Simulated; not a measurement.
# SnSb (F-43m): following an unstable mode, part 2 of 3

Aim: this structure of SnSb (F-43m) is to be tested for unstable modes, and one is followed downhill.

DFT PBEsol, scalar-relativistic, plane waves, PAW; PAW set soft_1.

So far, highest frequency on the path or at a solved wavevector (cm⁻¹): step 2 (phonons on a q mesh) 145. Also lowest frequency on the path (cm⁻¹): step 2 -38.0.

## Step 5: Energy along the mode, all amplitudes (two of the runs are shown above)

An imaginary frequency means negative curvature, so the energy should fall and then rise again as anharmonic terms take over.

This step gave:

* depth at the lowest point sampled: 2.762 meV/atom
* largest atomic shift at that point: 0.22 Å

Energy from the parent against largest atomic shift:

| largest atomic shift (Å) | energy from the parent (meV/atom) |
| --- | --- |
| 0.000 | 0 |
| 0.040 | -0.334 |
| 0.080 | -1.16 |
| 0.140 | -2.42 |
| 0.220 | -2.76 |
| 0.320 | 0.062 |
| 0.450 | 10.4 |

Displacement at unit largest shift by atom:

| atom | x (Å) | y (Å) | z (Å) | size |
| --- | --- | --- | --- | --- |
| Sn1 | 0.00 | 0.00 | 0.00 | 0.00 |
| Sn2 | 0.00 | 0.00 | 0.00 | 0.00 |
| Sn3 | 0.00 | -1.00 | 0.00 | 1.00 |
| Sn4 | 0.00 | 1.00 | 0.00 | 1.00 |
| Sb5 | -0.61 | 0.00 | -0.61 | 0.87 |
| Sb6 | 0.61 | 0.00 | 0.61 | 0.87 |
| Sb7 | 0.61 | 0.00 | -0.61 | 0.87 |
| Sb8 | -0.61 | 0.00 | 0.61 | 0.87 |

The lowest of the steps tried is at 0.22 Å, 2.76 meV/atom below the parent; the bottom of the well need not coincide with a step.

## Step 6: Relaxing from the distorted cell

Starting from the lowest point found, all atoms and the cell are let go, so that strain and other modes of the same symmetry can join in.

input.yaml

```yaml
crystal:
  lattice:
    - [0.0, 0.0, -6.7718001168]
    - [6.7718001168, 0.0, 0.0]
    - [3.3859000584, -6.7718001168, -3.3859000584]
  atoms:
    - { symbol: Sn, position: [0.5, 0.5, 0.0] }
    - { symbol: Sn, position: [0.0, 0.0, 0.0] }
    - { symbol: Sn, position: [0.2337561656, 0.7337561656, 0.5324876689] }
    - { symbol: Sn, position: [0.7662438344, 0.2662438344, 0.4675123311] }
    - { symbol: Sb, position: [0.3948663587, 0.3551336413, 0.75] }
    - { symbol: Sb, position: [0.8551336413, 0.8948663587, 0.75] }
    - { symbol: Sb, position: [0.1448663587, 0.6448663587, 0.25] }
    - { symbol: Sb, position: [0.6051336413, 0.1051336413, 0.25] }
kpoints:
  mp_grid: { grid: [6, 6, 6] }
hamiltonian:
  xc: pbesol
  pseudopotentials: { kind: paw, paw: { folder: soft_1 }, xc_functional: pbe }
scf:
  occupations: { method: methfessel_paxton, width: 0.2 }
output:
  forces: true
  stress: true
  eigenvalues: true
relax:
  adjacent_minimum: "off"
  f_tol: 0.002
  max_steps: 120
  cell: { stress_tol: 0.03 }
```

The run is started by

```
> dft run input.yaml --threads 4 --pin off --max-ram 10240MiB --backend cpu --events-out ev --progress --plain --runs-dir out
```

Numbers of over 12 decimals in the logs are rounded to 6 here.

Output:

```text
[...]
Crystal: 8 atoms, lattice volume = 310.536 Å³
Basis set: ecut = 420 eV, 6075 PW (Γ), exchange–correlation on 96×96×120 points (8 copies of the dense FFT grid, shifted against one another)
Bands: 70, of which v1, the nominal top of the filled ones, is band 58 counted from 1 (57 counted from 0)
Symmetry: 8 space group operations
[...]
k-points: 30 of 216 (time reversal used)
[...]
SCF iter   1: F=—  HF=-49430.220530 eV  |F-HF|=—  |Δ(HF+E_count)|=         —  Δρ=1.53e-2  dr2=8.58e-1  ethr=3.10e-3  ⟨swp⟩=6.9  Hψ=7948  notcnv=0
[...]
SCF iter   8: F=-49430.019402 eV  HF=-49430.019402 eV  |F-HF|=1.48e-8  |Δ(HF+E_count)|=   3.84e-8  S|Δr|=    0.00e0  Δρ=4.24e-6  dr2=7.75e-8  ethr=8.62e-11  ⟨swp⟩=12.1  Hψ=11213  notcnv=0
SCF 1 converged in 8 iterations: F = -49430.019402 eV  dr2 = 7.75e-8
[...]
relax step   1: F+E_penalty+E_count = -49430.01940193 eV  Δ(F+E_penalty+E_count) = +0.000e0 eV  max|allowed force component| = 1.014e-1 eV/Å  Δτ_max = 0.0000 Å  P = -0.427 GPa  Ω = 310.536 Å³  (8 SCF iters, dr2 threshold 1.00e-7 eV, accepted)
Crystal: 8 atoms, lattice volume = 304.583 Å³
Basis set: ecut = 420 eV, 5919 PW (Γ), exchange–correlation on 96×96×120 points (8 copies of the dense FFT grid, shifted against one another)
[...]
iter 1 solved again at ethr=2.15e-6 eV; its pass at ethr=3.10e-3 eV (dr2=2.49e-3 eV) is discarded
[...]
SCF iter   5: F=-49430.030950 eV  HF=-49430.030950 eV  |F-HF|=1.23e-7  |Δ(HF+E_count)|=   1.31e-6  S|Δr|=    0.00e0  Δρ=8.76e-6  dr2=5.10e-7  ethr=6.59e-10  ⟨swp⟩=6.0  Hψ=10681  notcnv=0
SCF 2 converged in 5 iterations: F = -49430.030950 eV  dr2 = 5.10e-7
[...]
relax step   2: F+E_penalty+E_count = -49430.03094999 eV  Δ(F+E_penalty+E_count) = -1.155e-2 eV  max|allowed force component| = 5.096e-2 eV/Å  Δτ_max = 0.0287 Å  P = +0.237 GPa  Ω = 304.583 Å³  energy of the carried Pulay correction = +3.179e-4 eV  (5 SCF iters, dr2 threshold 7.64e-7 eV, accepted)
Crystal: 8 atoms, lattice volume = 305.560 Å³
Basis set: ecut = 420 eV, 5963 PW (Γ), exchange–correlation on 96×96×120 points (8 copies of the dense FFT grid, shifted against one another)
[...]
SCF iter   6: F=-49430.038329 eV  HF=-49430.038329 eV  |F-HF|=8.29e-10  |Δ(HF+E_count)|=   1.17e-7  S|Δr|=    0.00e0  Δρ=1.66e-6  dr2=1.96e-8  ethr=2.60e-10  ⟨swp⟩=7.1  Hψ=8554  notcnv=0
SCF 3 converged in 6 iterations: F = -49430.038329 eV  dr2 = 1.96e-8
relax step   3: F+E_penalty+E_count = -49430.03832890 eV  Δ(F+E_penalty+E_count) = -7.379e-3 eV  max|allowed force component| = 2.146e-2 eV/Å  Δτ_max = 0.0194 Å  P = +0.039 GPa  Ω = 305.560 Å³  energy of the carried Pulay correction = +2.653e-4 eV  (6 SCF iters, dr2 threshold 3.01e-7 eV, accepted)
[... from here on, the SCF cycles and remarks between the steps are left out ...]
relax step   4: F+E_penalty+E_count = -49430.05581904 eV  Δ(F+E_penalty+E_count) = -1.749e-2 eV  max|allowed force component| = 1.123e-1 eV/Å  Δτ_max = 0.1032 Å  P = -0.657 GPa  Ω = 306.478 Å³  energy of the carried Pulay correction = +2.161e-4 eV  (7 SCF iters, dr2 threshold 1.32e-7 eV, accepted)
relax step   5: F+E_penalty+E_count = -49430.12476427 eV  Δ(F+E_penalty+E_count) = -6.895e-2 eV  max|allowed force component| = 8.936e-2 eV/Å  Δτ_max = 0.0378 Å  P = -0.409 GPa  Ω = 299.245 Å³  energy of the carried Pulay correction = +6.084e-4 eV  (6 SCF iters, dr2 threshold 8.00e-7 eV, accepted)
relax step   6: F+E_penalty+E_count = -49430.22516625 eV  Δ(F+E_penalty+E_count) = -1.004e-1 eV  max|allowed force component| = 1.333e-1 eV/Å  Δτ_max = 0.1008 Å  P = -0.182 GPa  Ω = 293.114 Å³  energy of the carried Pulay correction = +9.482e-4 eV  (6 SCF iters, dr2 threshold 8.00e-7 eV, accepted)
relax step   7: F+E_penalty+E_count = -49430.30955207 eV  Δ(F+E_penalty+E_count) = -8.439e-2 eV  max|allowed force component| = 6.150e-2 eV/Å  Δτ_max = 0.2000 Å  P = -0.153 GPa  Ω = 286.257 Å³  energy of the carried Pulay correction = +1.337e-3 eV  (6 SCF iters, dr2 threshold 8.00e-7 eV, accepted)
relax step   8: F+E_penalty+E_count = -49430.35853572 eV  Δ(F+E_penalty+E_count) = -4.898e-2 eV  max|allowed force component| = 5.808e-2 eV/Å  Δτ_max = 0.0611 Å  P = -0.442 GPa  Ω = 278.124 Å³  energy of the carried Pulay correction = +1.809e-3 eV  (6 SCF iters, dr2 threshold 5.32e-7 eV, accepted)
relax step   9: F+E_penalty+E_count = -49430.39885445 eV  Δ(F+E_penalty+E_count) = -4.032e-2 eV  max|allowed force component| = 1.384e-1 eV/Å  Δτ_max = 0.0390 Å  P = +0.357 GPa  Ω = 263.958 Å³  energy of the carried Pulay correction = +2.664e-3 eV  (6 SCF iters, dr2 threshold 8.00e-7 eV, accepted)
relax step  10: F+E_penalty+E_count = -49430.46962697 eV  Δ(F+E_penalty+E_count) = -7.077e-2 eV  max|allowed force component| = 1.679e-1 eV/Å  Δτ_max = 0.0495 Å  P = +0.254 GPa  Ω = 253.755 Å³  energy of the carried Pulay correction = +3.307e-3 eV  (6 SCF iters, dr2 threshold 8.00e-7 eV, accepted)
relax step  11: F+E_penalty+E_count = -49430.63112581 eV  Δ(F+E_penalty+E_count) = -1.615e-1 eV  max|allowed force component| = 2.374e-2 eV/Å  Δτ_max = 0.0304 Å  P = -0.118 GPa  Ω = 243.963 Å³  energy of the carried Pulay correction = +3.946e-3 eV  (6 SCF iters, dr2 threshold 8.00e-7 eV, accepted)
relax step  12: F+E_penalty+E_count = -49430.86822717 eV  Δ(F+E_penalty+E_count) = -2.371e-1 eV  max|allowed force component| = 6.162e-2 eV/Å  Δτ_max = 0.0055 Å  P = +0.783 GPa  Ω = 230.628 Å³  energy of the carried Pulay correction = +4.853e-3 eV  (6 SCF iters, dr2 threshold 8.00e-7 eV, accepted)
relax step  13: F+E_penalty+E_count = -49430.99234042 eV  Δ(F+E_penalty+E_count) = -1.241e-1 eV  max|allowed force component| = 3.136e-2 eV/Å  Δτ_max = 0.0053 Å  P = +0.038 GPa  Ω = 231.127 Å³  energy of the carried Pulay correction = +4.819e-3 eV  (5 SCF iters, dr2 threshold 8.00e-7 eV, accepted)
relax step  14: F+E_penalty+E_count = -49431.54331074 eV  Δ(F+E_penalty+E_count) = -5.510e-1 eV  max|allowed force component| = 9.021e-2 eV/Å  Δτ_max = 0.0098 Å  P = +1.900 GPa  Ω = 215.850 Å³  energy of the carried Pulay correction = +5.913e-3 eV  (6 SCF iters, dr2 threshold 8.00e-7 eV, accepted)
relax step  15: F+E_penalty+E_count = -49431.66699751 eV  Δ(F+E_penalty+E_count) = -1.237e-1 eV  max|allowed force component| = 6.099e-2 eV/Å  Δτ_max = 0.0141 Å  P = +3.993 GPa  Ω = 206.504 Å³  energy of the carried Pulay correction = +6.614e-3 eV  (6 SCF iters, dr2 threshold 8.00e-7 eV, accepted)
relax step  16: F+E_penalty+E_count = -49431.36349810 eV  Δ(F+E_penalty+E_count) = +3.035e-1 eV  max|allowed force component| = 1.594e-1 eV/Å  Δτ_max = 0.0512 Å  P = -6.013 GPa  Ω = 239.118 Å³  energy of the carried Pulay correction = +4.270e-3 eV  (6 SCF iters, dr2 threshold 8.00e-7 eV, rejected (line search))
relax step  17: F+E_penalty+E_count = -49431.82196447 eV  Δ(F+E_penalty+E_count) = -1.550e-1 eV  max|allowed force component| = 6.428e-3 eV/Å  Δτ_max = 0.0054 Å  P = -0.240 GPa  Ω = 218.649 Å³  energy of the carried Pulay correction = +5.708e-3 eV  (10 SCF iters, accepted)
relax step  18: F+E_penalty+E_count = -49431.82564671 eV  Δ(F+E_penalty+E_count) = -3.682e-3 eV  max|allowed force component| = 4.678e-3 eV/Å  Δτ_max = 0.0043 Å  P = -0.006 GPa  Ω = 217.767 Å³  energy of the carried Pulay correction = +5.772e-3 eV  (3 SCF iters, dr2 threshold 8.00e-7 eV, accepted)
relax step  19: F+E_penalty+E_count = -49431.82686159 eV  Δ(F+E_penalty+E_count) = -1.215e-3 eV  max|allowed force component| = 1.284e-2 eV/Å  Δτ_max = 0.0029 Å  P = -0.028 GPa  Ω = 217.659 Å³  energy of the carried Pulay correction = +5.780e-3 eV  (5 SCF iters, dr2 threshold 1.17e-7 eV, accepted)
relax step  20: F+E_penalty+E_count = -49431.82702130 eV  Δ(F+E_penalty+E_count) = -1.597e-4 eV  max|allowed force component| = 2.108e-4 eV/Å  Δτ_max = 0.0032 Å  P = +0.003 GPa  Ω = 217.550 Å³  energy of the carried Pulay correction = +5.788e-3 eV  (5 SCF iters, dr2 threshold 1.03e-8 eV, accepted)
relax step  21: F+E_penalty+E_count = -49431.97344296 eV  Δ(F+E_penalty+E_count) = -1.464e-1 eV  max|allowed force component| = 2.113e-4 eV/Å  Δτ_max = 0.0000 Å  P = +1.120 GPa  Ω = 217.550 Å³  stress off target by 1.67e0 GPa  SCF on the basis re-selected at this cell (its energy is not comparable with the rows above)  (8 SCF iters)
relax step  22: F+E_penalty+E_count = -49431.97592867 eV  Δ(F+E_penalty+E_count) = -2.486e-3 eV  max|allowed force component| = 1.867e-2 eV/Å  Δτ_max = 0.0032 Å  P = +0.609 GPa  Ω = 219.603 Å³  energy of the carried Pulay correction = -1.493e-4 eV  (5 SCF iters, dr2 threshold 8.00e-7 eV, accepted)
relax step  23: F+E_penalty+E_count = -49432.00546502 eV  Δ(F+E_penalty+E_count) = -2.954e-2 eV  max|allowed force component| = 9.996e-3 eV/Å  Δτ_max = 0.0082 Å  P = -0.080 GPa  Ω = 221.889 Å³  energy of the carried Pulay correction = -3.396e-4 eV  (5 SCF iters, dr2 threshold 8.00e-7 eV, accepted)
relax step  24: F+E_penalty+E_count = -49432.00698341 eV  Δ(F+E_penalty+E_count) = -1.518e-3 eV  max|allowed force component| = 9.655e-4 eV/Å  Δτ_max = 0.0048 Å  P = +0.000 GPa  Ω = 221.600 Å³  energy of the carried Pulay correction = -3.143e-4 eV  (3 SCF iters, dr2 threshold 5.62e-7 eV, accepted)
relax step  25: F+E_penalty+E_count = -49432.00712020 eV  Δ(F+E_penalty+E_count) = -1.368e-4 eV  max|allowed force component| = 5.661e-4 eV/Å  Δτ_max = 0.0002 Å  P = +0.007 GPa  Ω = 221.571 Å³  energy of the carried Pulay correction = -3.126e-4 eV  (3 SCF iters, dr2 threshold 3.71e-8 eV, accepted)
[...]
SCF iter   1: F=—  HF=-49432.007460 eV  |F-HF|=—  |Δ(HF+E_count)|=         —  Δρ=2.95e-5  dr2=1.74e-7  ethr=5.03e-7  ⟨swp⟩=3.0  Hψ=13759  notcnv=0
eigensolver tolerance schedule: the retry pair's looser diagonalisation over-reported the residual by 3348.49 of it (diagonalisation noise at 1.19 of the residual, at the tolerance the schedule requests for it); recorded, not acted on — ethr = c·dr2/N_el stays at c = 1.0e-1
[...]
SCF iter   2: F=—  HF=-49432.007447 eV  |F-HF|=—  |Δ(HF+E_count)|=   1.30e-5  S|Δr|=    0.00e0  Δρ=1.47e-5  dr2=5.14e-8  ethr=1.50e-10  ⟨swp⟩=3.0  Hψ=5395  notcnv=0
[...]
SCF iter   6: F=-49432.007448 eV  HF=-49432.007448 eV  |F-HF|=2.91e-11  |Δ(HF+E_count)|=  2.18e-11  S|Δr|=    0.00e0  Δρ=3.73e-8  dr2=3.33e-12  ethr=1.00e-12  ⟨swp⟩=8.4  Hψ=10376  notcnv=0
SCF 26 converged in 6 iterations: F = -49432.007448 eV  dr2 = 3.33e-12
relax step  26: F+E_penalty+E_count = -49432.00744777 eV  Δ(F+E_penalty+E_count) = -3.276e-4 eV  max|allowed force component| = 5.582e-4 eV/Å  Δτ_max = 0.0000 Å  P = +0.007 GPa  Ω = 221.571 Å³  stress off target by 1.01e-2 GPa  SCF on the basis re-selected at this cell (its energy is not comparable with the rows above)  (6 SCF iters)
[...]
SCF converged after 6 iterations
[...]
Free energy (F): -49432.007448 eV
[...]
Internal energy: -49432.006699 eV  (E = F + TS)
E sigma→0 (E₀):  -49432.007261 eV
Entropy (-TS):   -0.000749 eV (-0.094 meV/atom)
Fermi energy:    10.766872 eV
Step filling:    the computed levels leave a gap of 0.0121 eV = 0.1 smearing widths at the electron count; against every level under it full and every level over it empty, smearing changes F+E_penalty+E_count by +0.120 meV and its σ→0 estimate by +0.308 meV
[...]
--- Forces (eV/Å), atoms counted from 1 ---
  atom   1  Sn     0.00000000     0.00000000     0.00000000
  atom   2  Sn     0.00000000     0.00000000    -0.00000000
  atom   3  Sn     0.00000000    -0.00055820    -0.00000000
  atom   4  Sn     0.00000000     0.00055820    -0.00000000
  atom   5  Sb    -0.00019215     0.00013022    -0.00019215
  atom   6  Sb     0.00019215     0.00013022     0.00019215
  atom   7  Sb     0.00019215    -0.00013022    -0.00019215
  atom   8  Sb    -0.00019215    -0.00013022     0.00019215
  max |Σ_I F_I| component: 4.51e-17 eV/Å
--- Stress (GPa, compression-positive) ---
        0.010141       0.000000       0.000000
        0.000000       0.000151       0.000000
        0.000000       0.000000       0.010141
  P = ⅓ Tr σ = 0.0068 GPa (0.068 kbar)
--- Band table (eV; the first three rows and the last of 30) ---
  k-point 0: bands = [... 54 lower, 7.8918, 7.8918, 12.8465, 12.8471, 13.0659, 13.0666, 13.2185, 13.6081, ... 8 higher]
  k-point 1: bands = [... 54 lower, 9.0452, 9.0454, 10.9712, 12.0993, 12.0994, 12.4086, 12.4086, 12.6912, ... 8 higher]
  k-point 2: bands = [... 54 lower, 10.0251, 10.0251, 10.7670, 10.9314, 10.9314, 11.4024, 11.4026, 11.5272, ... 8 higher]
  k-point 29: bands = [... 54 lower, 9.9635, 9.9636, 10.5791, 10.5792, 11.7861, 11.7862, 11.8727, 11.8728, ... 8 higher]
--- Relaxed structure (24 steps of the walk, 23 accepted, 2 SCFs on fresh bases) ---
  F+E_penalty+E_count = -49432.00744777 eV   max|allowed force component| = 5.582e-4 eV/Å   (the final SCF, on the basis selected at the relaxed cell)
  cell:  # Å, volume = 221.5712 Å³
    - [0.0, 0, -8.432734]
    - [8.432734, 0, 0.0]
    - [4.216367, -3.115849, -4.216367]
  atoms:
    - { symbol: Sn, position: [0.5, 0.5, 0] }
    - { symbol: Sn, position: [-2.7099099922837266e-19, 9.979698533780641e-19, 0] }
    - { symbol: Sn, position: [0.250022, 0.750022, 0.499956] }
    - { symbol: Sn, position: [0.749978, 0.249978, 0.500044] }
    - { symbol: Sb, position: [0.374965, 0.374982, 0.750053] }
    - { symbol: Sb, position: [0.874982, 0.874965, 0.750053] }
    - { symbol: Sb, position: [0.125018, 0.625018, 0.249947] }
    - { symbol: Sb, position: [0.625035, 0.125035, 0.249947] }
```

The job ended after 7.6 min (4 threads of Arm Neoverse V1, shared host; peak memory 1 GiB).

Step by step (22 of 26):

| step | energy less that of the first step (eV) | largest force component (eV/Å) | pressure (GPa) | volume (Å³) |
| --- | --- | --- | --- | --- |
| 1 | 0.0000 | 0.1014 | -0.43 | 310.54 |
| 2 | -0.0115 | 0.0510 | 0.24 | 304.58 |
| 3 | -0.0189 | 0.0215 | 0.04 | 305.56 |
| 5 | -0.1054 | 0.0894 | -0.41 | 299.24 |
| 6 | -0.2058 | 0.1333 | -0.18 | 293.11 |
| 7 | -0.2902 | 0.0615 | -0.15 | 286.26 |
| 8 | -0.3391 | 0.0581 | -0.44 | 278.12 |
| 9 | -0.3795 | 0.1384 | 0.36 | 263.96 |
| 11 | -0.6117 | 0.0237 | -0.12 | 243.96 |
| 12 | -0.8488 | 0.0616 | 0.78 | 230.63 |
| 13 | -0.9729 | 0.0314 | 0.04 | 231.13 |
| 14 | -1.5239 | 0.0902 | 1.90 | 215.85 |
| 15 | -1.6476 | 0.0610 | 3.99 | 206.50 |
| 16 | -1.3441 | 0.1594 | -6.01 | 239.12 |
| 18 | -1.8062 | 0.0047 | -0.01 | 217.77 |
| 19 | -1.8075 | 0.0128 | -0.03 | 217.66 |
| 20 | -1.8076 | 0.0002 | 0.00 | 217.55 |
| 21* | -1.9540 | 0.0002 | 1.12 | 217.55 |
| 22 | -1.9565 | 0.0187 | 0.61 | 219.60 |
| 24 | -1.9876 | 0.0010 | 0.00 | 221.60 |
| 25 | -1.9877 | 0.0006 | 0.01 | 221.57 |
| 26* | -1.9880 | 0.0006 | 0.01 | 221.57 |

Relaxation steps marked * repeat the geometry before them on a plane-wave basis chosen anew for their cell, so energy and pressure can jump there. Other such steps can lie between the rows shown. Relaxation step 16 was tried and not accepted.

The run keeps the 8 symmetry operations that it works with, so distortions that break them were not tested.

| cell as run | before | after | change |
| --- | --- | --- | --- |
| a (Å) | 6.772 | 8.433 | +24.5 % |
| b (Å) | 6.772 | 8.433 | +24.5 % |
| c (Å) | 8.294 | 6.728 | -18.9 % |
| α (°) | 65.91 | 51.19 | -22.3 % |
| β (°) | 65.91 | 51.19 | -22.3 % |
| volume (Å³/atom) | 38.82 | 27.70 | -28.6 % |

The atoms that moved most (Å, as changes of fractional coordinates times the final cell):

| atom | dx | dy | dz | length |
| --- | --- | --- | --- | --- |
| Sb6 | -0.168 | 0.000 | -0.168 | 0.237 |
| Sb5 | 0.168 | 0.000 | 0.168 | 0.237 |
| Sb7 | -0.168 | 0.000 | 0.168 | 0.237 |
| Sb8 | 0.168 | 0.000 | -0.168 | 0.237 |
| Sn4 | 0.000 | -0.101 | 0.000 | 0.101 |
| Sn3 | 0.000 | 0.101 | 0.000 | 0.101 |

Final coordinates:

```
Sn Sb
1.0
     0.00000    0.00000   -8.43273
     8.43273    0.00000    0.00000
     4.21637   -3.11585   -4.21637
Sn Sb
4 4
Cartesian
  4.2164 0.0000 -4.2164
  0.0000 0.0000 0.0000
  8.4327 -1.5578 -4.2164
  4.2164 -1.5581 -8.4327
  6.3246 -2.3371 -6.3245
  10.5408 -2.3371 -10.5410
  6.3245 -0.7788 -2.1081
  2.1083 -0.7788 -6.3246
```

Numbers from this step:

```
pressure        : 0.006811 GPa
volume per atom : 27.70 Å³
```

The distorted start has space group I-42m; the relaxation ends in I-4m2.

## Step 7: The new phase in its own primitive cell

The relaxed structure is symmetrised, reduced to its primitive cell and relaxed tightly, as its phonons need.

System of this step: SnSb (I-4m2). Symmetry: I-4m2, No. 119, tetragonal system. Conventional cell: a = 5.963 Å, b = 5.963 Å, c = 3.116 Å, α = 90.00°, β = 90.00°, γ = 90.00°. Nearest to Sn lie 4 Sb at 3.08 Å and 2 Sn at 3.12 Å. Nearest to Sb lie 4 Sn at 3.08 Å and 2 Sb at 3.12 Å. Farther neighbours are not listed.

input.yaml, the sections that differ from step 6:

```yaml
crystal:
  lattice:
    - [-2.9814218195, 2.9814218195, 1.5579244579]
    - [2.9814218195, -2.9814218195, 1.5579244579]
    - [2.9814218195, 2.9814218195, -1.5579244579]
  atoms:
    - { symbol: Sn, position: [0.0, 0.0, 0.0] }
    - { symbol: Sb, position: [0.75, 0.25, 0.5] }
kpoints:
  mp_grid: { grid: [16, 16, 16] }
relax:
  adjacent_minimum: "off"
  f_tol: 0.001
  max_steps: 60
  cell: { stress_tol: 0.01 }
# hamiltonian, scf, output: as in step 6
```

Output:

```text
[...]
Crystal: 2 atoms, lattice volume = 55.393 Å³
Basis set: ecut = 420 eV, 1105 PW (Γ), exchange–correlation on 64×64×64 points (8 copies of the dense FFT grid, shifted against one another)
Bands: 19, of which v1, the nominal top of the filled ones, is band 15 counted from 1 (14 counted from 0)
Symmetry: 8 space group operations
[...]
k-points: 349 of 4096 (time reversal used)
[...]
k-point 348: bands = [... 11 lower, 2.9635, 5.4351, 5.4351, 14.6796, 15.8935, 18.2085, 18.2085, 22.6483]
--- Relaxed structure (5 steps of the walk, 5 accepted, 1 SCFs on fresh bases) ---
[...]
cell:  # Å, volume = 55.4032 Å³
    - [-2.970567, 2.970567, 1.569625]
    - [2.970567, -2.970567, 1.569625]
    - [2.970567, 2.970567, -1.569625]
  atoms:
    - { symbol: Sn, position: [0, 0, 0] }
    - { symbol: Sb, position: [0.750000, 0.250000, 0.500000] }
[key lines of the parts left out:]
SCF converged after 6 iterations
Free energy (F): -12357.983944 eV
Fermi energy:    10.770165 eV
P = ⅓ Tr σ = -0.0001 GPa (-0.001 kbar)
```

Elapsed: 56 s, on 4 threads; peak memory 0.69 GiB.

The steps of the relaxation:

| step | energy less that of the first step (eV) | largest force component (eV/Å) | pressure (GPa) | volume (Å³) |
| --- | --- | --- | --- | --- |
| 1 | 0.0000 | 0.0000 | 0.06 | 55.39 |
| 2 | -0.0007 | 0.0000 | -0.03 | 55.45 |
| 3 | -0.0008 | 0.0000 | 0.13 | 55.28 |
| 4 | -0.0008 | 0.0000 | -0.02 | 55.42 |
| 5 | -0.0008 | 0.0000 | 0.00 | 55.40 |
| 6* | -0.0008 | 0.0000 | 0.00 | 55.40 |

Relaxation steps marked * repeat the geometry before them on a plane-wave basis chosen anew for their cell, so energy and pressure can jump there.

The run keeps the 8 symmetry operations that it works with, so distortions that break them were not tested.

| conventional cell, symmetrised | before | after | change |
| --- | --- | --- | --- |
| a (Å) | 5.963 | 5.941 | -0.4 % |
| b (Å) | 5.963 | 5.941 | -0.4 % |
| c (Å) | 3.116 | 3.139 | +0.8 % |
| volume (Å³/atom) | 27.70 | 27.70 | +0.0 % |

The relaxed structure:

```xyz
2
Lattice="-2.9706 2.9706 1.5696 2.9706 -2.9706 1.5696 2.9706 2.9706 -1.5696" Properties=species:S:1:pos:R:3 pbc="T T T"
Sn    0.0000    0.0000    0.0000
Sb    0.0000    2.9706    0.7848
```

Numbers from this step:

- pressure: -7.25e-5 GPa

The forces vanish by symmetry and the pressure is 0.000 GPa, within the tolerances set. The cell now holds 27.70 Å³/atom.

[end of part 2 of 3]

[Logs are printed without paths, hosts, clocks, repeated set-up lines and the standing remarks that a program may print on its own settings, such as how far it seeks lower states.]

[Hosts, paths, dates, database ids (printed as entryN), source tags and the programs' standing remarks are cut or masked in the printed files.]
